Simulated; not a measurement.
# Angle-resolved view of the (100) face of fcc Ni (8-atom slab), part 2 of 2

Wanted: the bands by layer, the work function or ionisation potential, and valence spectra of the (100) face of fcc Ni (8-atom slab).

What experiments report for this system:
- Work function, clean Ni(100): 5.2 eV (UPS, spectrum width with He I; sputtered and annealed single crystal in ultra high vacuum). “Adsorption of Carbon Dioxide on Mono-Layer Thick Oxidized Samarium Films on Ni(100)”, 2021, pmc:8401028.

DFT, PBEsol, plane-wave PAW, default files, scalar-relativistic.

So far, work function, upper face (eV): step 3 (relaxing the atoms) 5.02.

### 4. Bands by layer (continued)

This run's widths, added to any smearing of the DOS itself: Gaussian 0.6 eV, Lorentzian 0.2 eV plus 0.05 an eV of depth. Intensity against binding energy, zero at the Fermi level; values in % of the maximum within 13 eV:

| binding energy (eV) | 21.2 eV | 60 eV | 1486.7 eV | 5950 eV |
| --- | --- | --- | --- | --- |
| -1.0 | 2.99 | 2.95 | 3.03 | 3.40 |
| -0.5 | 8.10 | 8.02 | 8.19 | 9.01 |
| 0.0 | 37.4 | 37.3 | 37.7 | 40.8 |
| 0.5 | 84.4 | 84.1 | 84.6 | 86.6 |
| 1.0 | 99.7 | 99.7 | 99.6 | 99.6 |
| 1.5 | 91.8 | 91.0 | 92.1 | 93.4 |
| 2.0 | 84.3 | 81.6 | 85.0 | 88.5 |
| 2.5 | 75.3 | 71.3 | 76.3 | 80.7 |
| 3.0 | 62.6 | 58.7 | 63.9 | 70.1 |
| 3.5 | 53.2 | 49.6 | 55.1 | 69.8 |
| 4.0 | 41.3 | 38.1 | 44.5 | 72.6 |
| 4.5 | 25.9 | 23.5 | 29.8 | 67.7 |
| 5.0 | 13.1 | 11.7 | 16.9 | 55.3 |
| 5.5 | 6.31 | 5.59 | 9.51 | 43.1 |
| 6.0 | 3.52 | 3.09 | 6.26 | 35.4 |
| 6.5 | 2.27 | 1.98 | 4.63 | 29.9 |
| 7.0 | 1.58 | 1.36 | 3.56 | 24.8 |
| 7.5 | 1.16 | 0.995 | 2.83 | 20.7 |
| 8.0 | 0.881 | 0.753 | 2.19 | 16.3 |
| 8.5 | 0.682 | 0.587 | 1.65 | 12.1 |
| 9.0 | 0.527 | 0.464 | 1.11 | 7.38 |
| 9.5 | 0.412 | 0.374 | 0.684 | 3.59 |
| 10.0 | 0.339 | 0.314 | 0.475 | 1.91 |
| 10.5 | 0.290 | 0.271 | 0.376 | 1.28 |

Maxima picked by a test of local sharpness, so broad peaks and shoulders can be missing; peaks within 0.45 eV of a curve's cut are left out. Valence peaks, by row:

| photon energy (eV) | binding energy (eV) | height (% of the maximum within 13 eV) | main shell | its share (%) |
| --- | --- | --- | --- | --- |
| 21.2 | 0.95 | 100 | Ni 3d | 99.52 |
| 60 | 0.95 | 100 | Ni 3d | 99.88 |
| 1487 | 0.9 | 100 | Ni 3d | 98.41 |
| 5950 | 4 | 72.69 | Ni 4s | 50.57 |
| 5950 | 0.9 | 100 | Ni 3d | 84.72 |

The planar mean, electrostatic potential oscillates, so the rows of the table below give means over windows of 1.69 Å about each position, cut where the curve ends. Its maxima inside the range that stand out by 2 % of the span (Å: eV): 7.6: -4.33, 9.3: -3.24, 11.0: -3.43, 12.7: -2.30, 14.4: -3.43, 16.0: -3.24, 17.7: -4.33. Its minima: 6.8: -17.3, 8.4: -17.4, 10.1: -17.4, 11.8: -17.4, 13.5: -17.4, 15.2: -17.4, 16.9: -17.4, 18.6: -17.3.

From the Fermi level. Table of planar mean, electrostatic potential by z; means over each step:

z (Å), planar mean, electrostatic potential (eV) and a bar from the least value:
```
     0.84        5.0 ##############################
     2.54        5.0 ##############################
     4.23        4.9 ##############################
     5.92       -3.4 ###############
     7.61      -11.5 
     9.30      -10.7 ##
    10.99      -10.9 #
    12.68      -10.0 ###
    14.37      -10.9 #
    16.05      -10.7 ##
    17.75      -11.5 
    19.44       -3.2 ###############
    21.12        4.9 ##############################
    22.82        5.0 ##############################
    24.51        5.0 ##############################
```

Shapes are the site's partial DOS without matrix elements, which overweights lines from ligand s bands. Intensity, Ni L-alpha against emission energy less the core level's binding energy, zero at the Fermi level; read off at these points:

emission energy less the core level's binding energy (eV), intensity, Ni L-alpha (% of the unpolarised maximum) and a bar:
```
    -10.5        0.6 
    -10.0        0.7 
     -9.5        0.8 
     -9.0        0.9 
     -8.5        1.1 
     -8.0        1.3 
     -7.5        1.7 
     -7.0        2.3 #
     -6.5        3.3 #
     -6.0        4.9 #
     -5.5        8.3 ##
     -5.0       15.6 #####
     -4.5       28.5 ########
     -4.0       44.1 #############
     -3.5       56.4 #################
     -3.0       66.3 ####################
     -2.5       79.0 ########################
     -2.0       87.5 ##########################
     -1.5       94.1 ############################
     -1.0       99.7 ##############################
     -0.5       85.0 ##########################
      0.0       40.9 ############
      0.5       12.9 ####
      1.0        6.3 ##
```

Recipe: projected DOS times atomic cross section and asymmetry factor (unpolarised light, 60° from the beam), occupied states only, Fermi edge at 300 K, a Lorentzian width of 0.2 eV growing by 0.05 eV per eV of binding energy, and a resolution of 0.6 eV. Each atom is damped by exp[−depth/(λ cos θ)], θ = 30° from the normal, λ from the universal curve. Curves are cut 10 eV under the photon energy, above any shell that the free atom's threshold puts out of reach, or at the lower edge of the window: 11 eV at 21.2 eV, 11 eV at 60 eV, 11 eV at 1486.7 eV and 11 eV at 5950 eV. A star in tables and legends marks shells that hold the states left over by the projection (2.2 % of the filled ones), a stand-in for orbitals that the files don't project on. Matrix elements of the solid and inelastic losses aren't modelled, nor non-dipole terms, which matter above 3 keV.

How the area divides among the shells (%):

| shell | 21.2 eV | 60 eV | 1486.7 eV | 5950 eV |
| --- | --- | --- | --- | --- |
| Ni 4s | 0.7 | 0.4 | 5.7 | 41.9 |
| Ni 3d | 98.8 | 99.5 | 94.0 | 57.2 |

Cross sections used, in Mb an electron:

| shell | 21.2 eV | 60 eV | 1486.7 eV | 5950 eV |
| --- | --- | --- | --- | --- |
| Ni 4s | 0.034 | 0.043 | 3.6e-4 | 1.9e-5 |
| Ni 3d | 0.56 | 1.1 | 6.8e-4 | 3.0e-6 |

Regions along c: top from 16.1 to 22.6 Å, middle from 10.2 to 15.1 Å.

The largest force component on a free atom is 0.004 eV/Å, so the atoms are at rest for these settings too. At the Fermi level the DOS is 13.64 states/eV a cell, and on the broadened curves Ni 3d holds 94 % of the total there.

### 5. Summary of results

```json
{
 "work function": "5.02 eV",
 "Ni 3d centre of the filled part above −10 eV, from the plotted curve, middle": "-2.11 eV",
 "Ni 3d centre of the filled part above −10 eV, from the plotted curve, layer 1": "-1.72 eV",
 "Ni 3d centre of the filled part above −10 eV, from the plotted curve, layer 3": "-2.17 eV"
}
```

In words: The Fermi level of the (100) face of fcc Ni (8-atom slab) lies 5.02 eV below the vacuum. Only the strongest levels a point were stored, too few to count surface states. At 21.2 eV the valence spectrum has its highest listed peak within 10.6 eV at 0.9 eV (Ni 3d). At 1486.7 eV the valence spectrum has its highest listed peak within 10.6 eV at 0.9 eV (Ni 3d). The shell named is the one with most of the intensity, cross sections included, not always the one with most states there. In the main run, from 1486.7 eV towards hard X-rays the Ni 4s share grows by 36 points, as its cross section falls more slowly with photon energy than those of the shells it gains on. Against experiment, the work function is 5.02 eV here and 5.20 eV measured (“Adsorption of Carbon Dioxide on Mono-Layer Thick Oxidized Samarium Films on Ni(100)”, 2021, pmc:8401028), 0.18 eV lower in the calculation. The state is magnetic, reached from one typed start. Small or evenly spaced maxima in the DOS and spectra can be ripples of the k-mesh or the slab's few quantum-well levels. The slab's own atoms span 11.8 Å, so bulk bands appear as a few quantum-well levels, and states of the two faces can mix.

What the underlying runs cost (PBEsol, spin-polarised, Ni, cutoff 420 eV), all on 4 threads of Arm Neoverse V1, shared host:

| run | atoms | k-mesh | wall time |
| --- | --- | --- | --- |
| SCF | 1 | 12×12×12 | 4.8 s |
| relaxation of atoms | 8 | 16×16×1 | 2.3 min |
| SCF, states at listed k-points, fields at the nuclei and DOS | 8 | 20×20×1 | 82 s |

[Logs are printed without paths, hosts, clocks, repeated set-up lines and the standing remarks that a program may print on its own settings, such as how far it seeks lower states.]

[Hosts, paths, dates, database ids (printed as entryN), source tags and the programs' standing remarks are cut or masked in the printed files.]

[Maps of the electrostatic potential energy from the program leave out the sawtooth potential of an applied field or a dipole correction, so their vacuum need not be flat; work functions include it.]
